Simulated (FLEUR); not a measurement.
# Collinear magnetic orders of EuSe with FLEUR, part 2 of 2

Does EuSe prefer parallel or opposed moments?

FLEUR MaX-R8.1; LDA (VWN) with U = 4.02 eV, J = 0.7 eV on Eu f; all-electron FLAPW, Dirac cores, scalar-relativistic bands.

So far, largest spin moment in the muffin-tin sphere (μB): step 2 (order 1, typed as ferro +) 6.94.

### Step 3. Start 2: antiferro q=(0,0,1/2) +-

An opposed order shows whether neighbours prefer unlike signs.

The cell is doubled to 4 atoms to hold this order. The mesh is halved along the doubled vector, so that both cells sample the same points. The k list default-1 (kpts.xml, not shown) is a Γ-centred 6×6×3 mesh.

inp.xml reads:

```
<?xml version="1.0" encoding="UTF-8" standalone="no"?>
<fleurInput fleurInputVersion="0.39">
   <comment>
      EuSe
   </comment>
   <calculationSetup>
      <cutoffs Kmax="3.6" Gmax="10.8" GmaxXC="10.8" numbands="0"/>
      <scfLoop itmax="130" minDistance="0.0001" maxIterBroyd="15" imix="Anderson" alpha="0.05" precondParam="0.0" spinf="2.0" sdNocoIR="T"/>
      <coreElectrons ctail="T" frcor="F" kcrel="0" coretail_lmax="0"/>
      <xcFunctional name="vwn" relativisticCorrections="F"/>
      <magnetism jspins="2"/>
      <soc l_soc="F" theta="0.0" phi="0.0" spav="F"/>
      <expertModes spex="0" secvar="F"/>
      <geometryOptimization l_f="F" forcealpha="1.0" forcemix="BFGS" epsdisp="0.00001" epsforce="0.00001"/>
      <ldaU l_linMix="F" mixParam="0.05" spinf="1.0"/>
   </calculationSetup>
   <cell>
      <bzIntegration valenceElectrons="66.0" mode="hist" fermiSmearingEnergy="0.00293995">
         <kPointListSelection listName="default-1"/>
         <xi:include xmlns:xi="http://www.w3.org/2001/XInclude" href="kpts.xml"> </xi:include>
      </bzIntegration>
      <xi:include xmlns:xi="http://www.w3.org/2001/XInclude" href="sym.xml"> </xi:include>
      <bulkLattice scale="1.0">
         <bravaisMatrix>
            <row-1>    0.0000000000000000     5.8496472186992996     5.8496472186992996</row-1>
            <row-2>    5.8496472186992996     0.0000000000000000     5.8496472186992996</row-2>
            <row-3>   11.6992944373985992    11.6992944373985992     0.0000000000000000</row-3>
         </bravaisMatrix>
      </bulkLattice>
   </cell>
   <atomSpecies>
      <species name="Europium (7.000" element="Eu" atomicNumber="63">
         <mtSphere radius="2.8" gridPoints="925" logIncrement="0.014"/>
         <atomicCutoffs lmax="10" lnonsphr="8"/>
         <electronConfig flipSpins="F">
            <coreConfig>(1s1/2) (2s1/2) (2p1/2) (2p3/2) (3s1/2) (3p1/2) (3p3/2) (4s1/2) (3d3/2) (3d5/2) (4p1/2) (4p3/2) (4d3/2) (4d5/2)</coreConfig>
            <valenceConfig>(5s1/2) (5p1/2) (5p3/2) (6s1/2) (4f5/2) (4f7/2)</valenceConfig>
            <stateOccupation state="(4f5/2)" spinUp="3.0" spinDown="0.0"/>
            <stateOccupation state="(4f7/2)" spinUp="4.0" spinDown="0.0"/>
         </electronConfig>
         <energyParameters s="6" p="6" d="5" f="4"/>
         <ldaU l="3" U="4.02" J="0.7" l_amf="F"/>
         <lo type="SCLO" l="0" n="5" eDeriv="0"/>
         <lo type="SCLO" l="1" n="5" eDeriv="0"/>
      </species>
      <species name="Europium (-7.000" element="Eu" atomicNumber="63">
         <mtSphere radius="2.8" gridPoints="925" logIncrement="0.014"/>
         <atomicCutoffs lmax="10" lnonsphr="8"/>
         <electronConfig flipSpins="F">
            <coreConfig>(1s1/2) (2s1/2) (2p1/2) (2p3/2) (3s1/2) (3p1/2) (3p3/2) (4s1/2) (3d3/2) (3d5/2) (4p1/2) (4p3/2) (4d3/2) (4d5/2)</coreConfig>
            <valenceConfig>(5s1/2) (5p1/2) (5p3/2) (6s1/2) (4f5/2) (4f7/2)</valenceConfig>
            <stateOccupation state="(4f5/2)" spinUp="0.0" spinDown="3.0"/>
            <stateOccupation state="(4f7/2)" spinUp="0.0" spinDown="4.0"/>
         </electronConfig>
         <energyParameters s="6" p="6" d="5" f="4"/>
         <ldaU l="3" U="4.02" J="0.7" l_amf="F"/>
         <lo type="SCLO" l="0" n="5" eDeriv="0"/>
         <lo type="SCLO" l="1" n="5" eDeriv="0"/>
      </species>
      <species name="Selenium (Se)" element="Se" atomicNumber="34">
         <mtSphere radius="2.8" gridPoints="925" logIncrement="0.014"/>
         <atomicCutoffs lmax="10" lnonsphr="8"/>
         <electronConfig flipSpins="F">
            <coreConfig>(1s1/2) (2s1/2) (2p1/2) (2p3/2) (3s1/2) (3p1/2) (3p3/2)</coreConfig>
            <valenceConfig>(4s1/2) (3d3/2) (3d5/2) (4p1/2) (4p3/2)</valenceConfig>
            <stateOccupation state="(4p1/2)" spinUp="0.666667" spinDown="0.666667"/>
            <stateOccupation state="(4p3/2)" spinUp="1.333333" spinDown="1.333333"/>
         </electronConfig>
         <energyParameters s="4" p="4" d="3" f="4"/>
      </species>
   </atomSpecies>
   <atomGroups>
      <atomGroup species="Europium (7.000">
         <relPos label="                   1">.0000000000 .0000000000 .0000000000</relPos>
         <force calculate="T" relaxXYZ="TTT"/>
      </atomGroup>
      <atomGroup species="Europium (-7.000">
         <relPos label="                   2">.0000000000 .0000000000 1.000/2.000</relPos>
         <force calculate="T" relaxXYZ="TTT"/>
      </atomGroup>
      <atomGroup species="Selenium (Se)">
         <relPos label="                   3">1.000/2.000 1.000/2.000 1.000/4.000</relPos>
         <relPos label="                   4">1.000/2.000 1.000/2.000 -1.000/4.000</relPos>
         <force calculate="T" relaxXYZ="TTT"/>
      </atomGroup>
   </atomGroups>
   <output dos="F" band="F" slice="F">
      <bandDOS minEnergy="-.5*Htr" maxEnergy="0.5*Htr" sigma="0.015" storeEVData="T"/>
      <plotting iplot="0" polar="F">
         <plot TwoD="T" vec1="  1.0  0.0  0.0" vec2="  0.0  1.0  0.0" vec3="  0.0  0.0  1.0" zero="  0.0  0.0  0.0" file="plot"/>
      </plotting>
      <moessbauerParams electricFieldGradient="F" isomerShift="F" coreHyperfine="F" valenceHyperfine="F"/>
   </output>
</fleurInput>
```

crystal.txt reads:

```
EuSe
&input film=F cartesian=F /
0.00000000000  3.09550000000  3.09550000000
3.09550000000  0.00000000000  3.09550000000
6.19100000000  6.19100000000  0.00000000000
1.8897261246
1.0 1.0 1.0

4
63 0.00000000000  0.00000000000  0.00000000000 : 7.000
63 0.00000000000  0.00000000000  0.50000000000 : -7.000
34 0.50000000000  0.50000000000  0.25000000000
34 0.50000000000  0.50000000000  0.75000000000

&kpt div1=6 div2=6 div3=3 gamma=T /
```

Command:

```sh
> OMP_NUM_THREADS=1 inpgen -f crystal.txt > inpgen.log  # inp.xml is then edited as shown
> OMP_NUM_THREADS=1 mpirun -n 4 fleur_MPI > fleur.log
```

What it wrote:

```text
[banner, memory and clock lines left out]
Welcome to FLEUR        (www.flapw.de)
      MaX-Release 8.1          (www.max-centre.eu)

 ========== k-point set info ==========
 Selected k-point list: default-1
 k-point list type: mesh
 0 x 0 x 0
 Number of k points: 36

 ------------Calculation Setup---------------------------
 Number of PE/node        :            4
 Number of OMP-threads    :            1
 k-points in parallel     :            4
 pe's per k-point         :            1
 No of k-point loops      :            9
 Eigenvalue solver        :       lapack
 Number of basis functions:          687
 Approximate size of matrices (H+S) per k-point:         0.007 GB
 Iteration:     1   Distance:       5.20675457 me/bohr^3
 Iteration:     2   Distance:       4.71514364 me/bohr^3
 Iteration:     3   Distance:       2.50638046 me/bohr^3
 Iteration:     4   Distance:       1.47830765 me/bohr^3
 Iteration:     5   Distance:       1.01410411 me/bohr^3
 Iteration:     6   Distance:       0.43909018 me/bohr^3
 Iteration:     7   Distance:       0.34008996 me/bohr^3
 Iteration:     8   Distance:       0.04831595 me/bohr^3
 Iteration:     9   Distance:       0.03759444 me/bohr^3
 Iteration:    10   Distance:       0.01183092 me/bohr^3
 Iteration:    11   Distance:       0.00361417 me/bohr^3
 Iteration:    12   Distance:       0.00174623 me/bohr^3
 Iteration:    13   Distance:       0.00019135 me/bohr^3
 Iteration:    14   Distance:       0.00021701 me/bohr^3
 Iteration:    15   Distance:       0.00002469 me/bohr^3

 ********************************************************************
 Run finished successfully
 Stop message:
   all done
 ********************************************************************

--- out.xml (last complete iteration) ---
<iteration numberForCurrentRun="   15" overallNumber="   15">
         [... left out ...]
         <bandgap value="1.0831618064" units="eV"/>
         <sumValenceSingleParticleEnergies value="-36.6252514903" units="Htr"/>
         <FermiEnergy value="0.2483875156" units="Htr"/>
         <valenceDensity>
            <mtCharges spin="1">
               <mtCharge atomType="1" total="11.0409783" s="1.0424351" p="2.9336719" d="0.1759379" f="6.8867262"/>
               <mtCharge atomType="2" total="4.0980954" s="1.0339076" p="2.9039297" d="0.1399289" f="0.0181352"/>
               <mtCharge atomType="3" total="7.7978478" s="0.8953698" p="1.8912862" d="5.0045314" f="0.0046120"/>
            </mtCharges>
            <mtCharges spin="2">
               <mtCharge atomType="1" total="4.0980955" s="1.0339076" p="2.9039297" d="0.1399289" f="0.0181352"/>
               <mtCharge atomType="2" total="11.0409783" s="1.0424351" p="2.9336719" d="0.1759379" f="6.8867262"/>
               <mtCharge atomType="3" total="7.7978478" s="0.8953698" p="1.8912862" d="5.0045314" f="0.0046120"/>
            </mtCharges>
            <spinDependentCharge spin="1" total="33.0000000" interstitial="2.2652306" mtSpheres="30.7347694"/>
            <spinDependentCharge spin="2" total="33.0000000" interstitial="2.2652306" mtSpheres="30.7347694"/>
            <totalCharge value="66.0000000000"/>
         </valenceDensity>
         [... left out ...]
         <magneticMomentsInMTSpheres units="muBohr">
            <globalMagMoment atomType="1" vec="0.00000   0.00000   6.94288"/>
            <localMagMoment atomType="1" vec="0.00000   0.00000   6.94288"/>
            <globalMagMoment atomType="2" vec="0.00000   0.00000  -6.94288"/>
            <localMagMoment atomType="2" vec="0.00000   0.00000  -6.94288"/>
            <globalMagMoment atomType="3" vec="0.00000   0.00000   0.00000"/>
            <localMagMoment atomType="3" vec="0.00000   0.00000   0.00000"/>
         </magneticMomentsInMTSpheres>
         [... left out ...]
         <totalEnergy value="   -26544.7158347197" units="Htr">
            <sumOfEigenvalues value="   -16149.2939843852">
               <coreElectrons value="-16112.6687328950"/>
               <valenceElectrons value="-36.6252514903"/>
            </sumOfEigenvalues>
            <densityCoulombPotentialIntegral value="-43845.3685830805"/>
            <densityEffectivePotentialIntegral value="-44697.4243467564"/>
            <chargeDenXCDenIntegral value="-642.4230304308"/>
            <FockExchangeEnergyValence value="0.0000000000"/>
            <FockExchangeEnergyCore value="0.0000000000"/>
         [... left out ...]
            <dftUCorrection value="-0.8266462897"/>
            <tkbTimesEntropy value="0.0000050797"/>
            <freeEnergy value="-26544.7158397994"/>
            <extrapolationTo0K value="-26544.7158372596"/>
         </totalEnergy>
         [... left out ...]
         <ldaUDensityMatrixConvergence>
            <distance spin="1" distance="0.000000"/>
            <distance spin="2" distance="0.000000"/>
         </ldaUDensityMatrixConvergence>
         <densityConvergence units="me/bohr^3">
            <chargeDensity spin="1" distance="0.0000138590"/>
            <chargeDensity spin="2" distance="0.0000138948"/>
            <overallChargeDensity distance="0.0000246881"/>
            <spinDensity distance="0.0000126796"/>
         </densityConvergence>
      </iteration>
```

The job ended after 44 s (4 MPI ranks of Intel Xeon 6975P-C (Granite Rapids), shared host; peak memory 0.54 GiB).

Spin moment in the muffin-tin sphere by atom:

```
atom  spin moment in the muffin-tin sphere (μB)
 Eu1                                       6.94
 Eu2                                      -6.94
 Se3                                       0.00
 Se4                                       0.00
```

Numbers from this step:

| Item | Value |
| --- | --- |
| free energy | -722318.5155 eV |
| program's band gap on this mesh (in a metal only a level spacing) | 1.083 eV |
| magnetization | 0 μB |
| final state | antiferromagnetic |

It lies 1.53 meV a seeded atom over the first start, and its largest moment is 6.94 μB against 6.94 μB.

### Step 4. Run 3 (antiferro q=(0,1/2,1/2) +-)

An opposed order shows whether neighbours prefer unlike signs.

The cell is doubled to 4 atoms to hold this order. The mesh is halved along the doubled vector, so that both cells sample the same points. The k list default-1 (kpts.xml, not shown) is a Γ-centred 6×3×6 mesh.

inp.xml, as its differences from that of step 3:

```diff
@@ -25,4 +25,4 @@
             <row-1>    0.0000000000000000     5.8496472186992996     5.8496472186992996</row-1>
-            <row-2>    5.8496472186992996     0.0000000000000000     5.8496472186992996</row-2>
-            <row-3>   11.6992944373985992    11.6992944373985992     0.0000000000000000</row-3>
+            <row-2>   11.6992944373985992     0.0000000000000000    11.6992944373985992</row-2>
+            <row-3>   11.6992944373985992     5.8496472186992996     5.8496472186992996</row-3>
          </bravaisMatrix>
@@ -77,3 +77,3 @@
       <atomGroup species="Europium (-7.000">
-         <relPos label="                   2">.0000000000 .0000000000 1.000/2.000</relPos>
+         <relPos label="                   2">.0000000000 1.000/2.000 .0000000000</relPos>
          <force calculate="T" relaxXYZ="TTT"/>
@@ -81,4 +81,7 @@
       <atomGroup species="Selenium (Se)">
-         <relPos label="                   3">1.000/2.000 1.000/2.000 1.000/4.000</relPos>
-         <relPos label="                   4">1.000/2.000 1.000/2.000 -1.000/4.000</relPos>
+         <relPos label="                   3">1.000/2.000 .0000000000 1.000/2.000</relPos>
+         <force calculate="T" relaxXYZ="TTT"/>
+      </atomGroup>
+      <atomGroup species="Selenium (Se)">
+         <relPos label="                   4">1.000/2.000 1.000/2.000 1.000/2.000</relPos>
          <force calculate="T" relaxXYZ="TTT"/>
```

crystal.txt reads:

```
EuSe
&input film=F cartesian=F /
0.00000000000  3.09550000000  3.09550000000
6.19100000000  0.00000000000  6.19100000000
6.19100000000  3.09550000000  3.09550000000
1.8897261246
1.0 1.0 1.0

4
63 0.00000000000  0.00000000000  0.00000000000 : 7.000
63 0.00000000000  0.50000000000  0.00000000000 : -7.000
34 0.50000000000  0.00000000000  0.50000000000
34 0.50000000000  0.50000000000  0.50000000000

&kpt div1=6 div2=3 div3=6 gamma=T /
```

What it wrote:

```text
[banner, memory and clock lines left out]
Welcome to FLEUR        (www.flapw.de)
      MaX-Release 8.1          (www.max-centre.eu)

 ========== k-point set info ==========
 Selected k-point list: default-1
 k-point list type: mesh
 0 x 0 x 0
 Number of k points: 36

 [... set-up left out ...]
 Iteration:     1   Distance:       5.20816134 me/bohr^3
 Iteration:     2   Distance:       4.71640409 me/bohr^3
 Iteration:     3   Distance:       2.50640877 me/bohr^3
 Iteration:     4   Distance:       1.49271834 me/bohr^3
 Iteration:     5   Distance:       1.01490831 me/bohr^3
[...]
[... left out ...]
            <freeEnergy value="-26544.7155812797"/>
            <extrapolationTo0K value="-26544.7155782203"/>
         </totalEnergy>
         [... left out ...]
         <ldaUDensityMatrixConvergence>
            <distance spin="1" distance="0.000000"/>
            <distance spin="2" distance="0.000000"/>
         </ldaUDensityMatrixConvergence>
         <densityConvergence units="me/bohr^3">
            <chargeDensity spin="1" distance="0.0000375414"/>
            <chargeDensity spin="2" distance="0.0000375413"/>
            <overallChargeDensity distance="0.0000722392"/>
            <spinDensity distance="0.0000204672"/>
         </densityConvergence>
      </iteration>
```

Elapsed: 48 s, on 4 MPI ranks; peak memory 0.53 GiB.

Spin moment in the muffin-tin sphere by atom:

```
atom  spin moment in the muffin-tin sphere (μB)
 Eu1                                       6.93
 Eu2                                      -6.93
 Se3                                       0.02
 Se4                                      -0.02
```

This step gave:

| Property | Result |
| --- | --- |
| free energy | -722318.5085 eV |
| program's band gap on this mesh (in a metal only a level spacing) | 1.008 eV |
| magnetization | 0 μB |
| final state | antiferromagnetic |

It lies 5.05 meV a seeded atom over the first start, and its largest moment is 6.93 μB against 6.94 μB.

### Step 5. Energies of the orders

Free energies are divided by the number of seeded atoms, so that cells of unlike size compare. Wavevectors q in the names are fractions of the primitive cell's reciprocal vectors.

Orders:

```
                     start                                  final state  typed order kept  energy over the lowest (meV a seeded atom)  largest sphere moment (μB)  net moment (μB a primitive cell)  mesh matched  CPU time (s)
                   ferro +  ferromagnetic, with opposed induced moments               yes                                           0                       6.938                                 7           yes         29.96
  antiferro q=(0,0,1/2) +-                            antiferromagnetic               yes                                       1.529                       6.943                                 0           yes         173.3
antiferro q=(0,1/2,1/2) +-                            antiferromagnetic               yes                                       5.046                       6.934                                 0           yes         189.9
```

### Step 6. What came out

```
lowest state found       : ferromagnetic (typed ferro +)
largest site spin moment : 6.94 μB
next finished state      : antiferromagnetic, 1.53 meV a seeded atom higher
```

In words: The lowest state found is ferromagnetic, reached from the start ferro +, with moments up to 6.94 μB. The two lowest states lie so close that the mesh, the functional or spin–orbit coupling could swap them. Only 3 starts were tried; other patterns of signs, canted and longer-period orders were not. The f shell is half filled, so the spin-only picture is fair.

[Logs and program files are shortened in this print: banners, set-up blocks, solver, clock and traceback lines can be left out without a mark of their own.]

[Logs are printed without paths, hosts, clocks, repeated set-up lines and the standing remarks that a program may print on its own settings, such as how far it seeks lower states.]

[Hosts, paths, dates, database ids (printed as entryN), source tags and the programs' standing remarks are cut or masked in the printed files.]

[Where a cell is said to come from a database of computed structures, the database is the Materials Project.]
